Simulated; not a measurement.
Rows from a G0W0 calculation on NaTaO3 (Pnma) (G0W0 on LDA, plane waves, PAW; 2×2×2 mesh, 161 empty bands, screening to 45 eV), in eV. Spin-orbit coupling is left out.

```csv
row,Σx,Σc,Vxc,Z
A,-12.90,-4.35,-18.87,0.79
B,-13.02,-4.20,-18.80,0.80
C,-25.76,4.99,-20.74,0.74
D,-12.91,-4.23,-18.74,0.80
E,-25.81,5.00,-20.78,0.74
F,-25.84,4.96,-20.88,0.74
```

Which rows are filled states and which are empty ones, and how can one tell?

Filled: C, E and F. Empty: A, B and D. The sign of Σc tells: for a filled state bare exchange, which holds its interaction with itself, lies below Vxc (Σx − Vxc is -5.0 eV or lower here) and screening gives part back as a positive Σc. For an empty state Σx lies above Vxc (+5.8 eV or more) and the Coulomb hole leaves Σc negative.

The run (G0W0, LDA, NaTaO3, 20 atoms, k-mesh 2×2×2, cutoff 420 eV, 161 empty bands, screening cutoff 45 eV, contour deformation) took 3 s on 1 × NVIDIA GB200 (shared by up to 2 runs) with 24 threads of Arm Neoverse V2, shared host.

[Paths, hosts, dates, memory and timing lines, banners, echoed tables and standing remarks are left out of the program output.]

[Logs are printed without paths, hosts, clocks, repeated set-up lines and the standing remarks that a program may print on its own settings, such as how far it seeks lower states.]

[Runs of the session that timed out or met a known fault of the program may be left out.]

[Cells called generated may have been cut or substituted from an entry of the Crystallography Open Database or the Materials Project.]

[Hosts, paths, dates, database ids (printed as entryN), source tags and the programs' standing remarks are cut or masked in the printed files.]
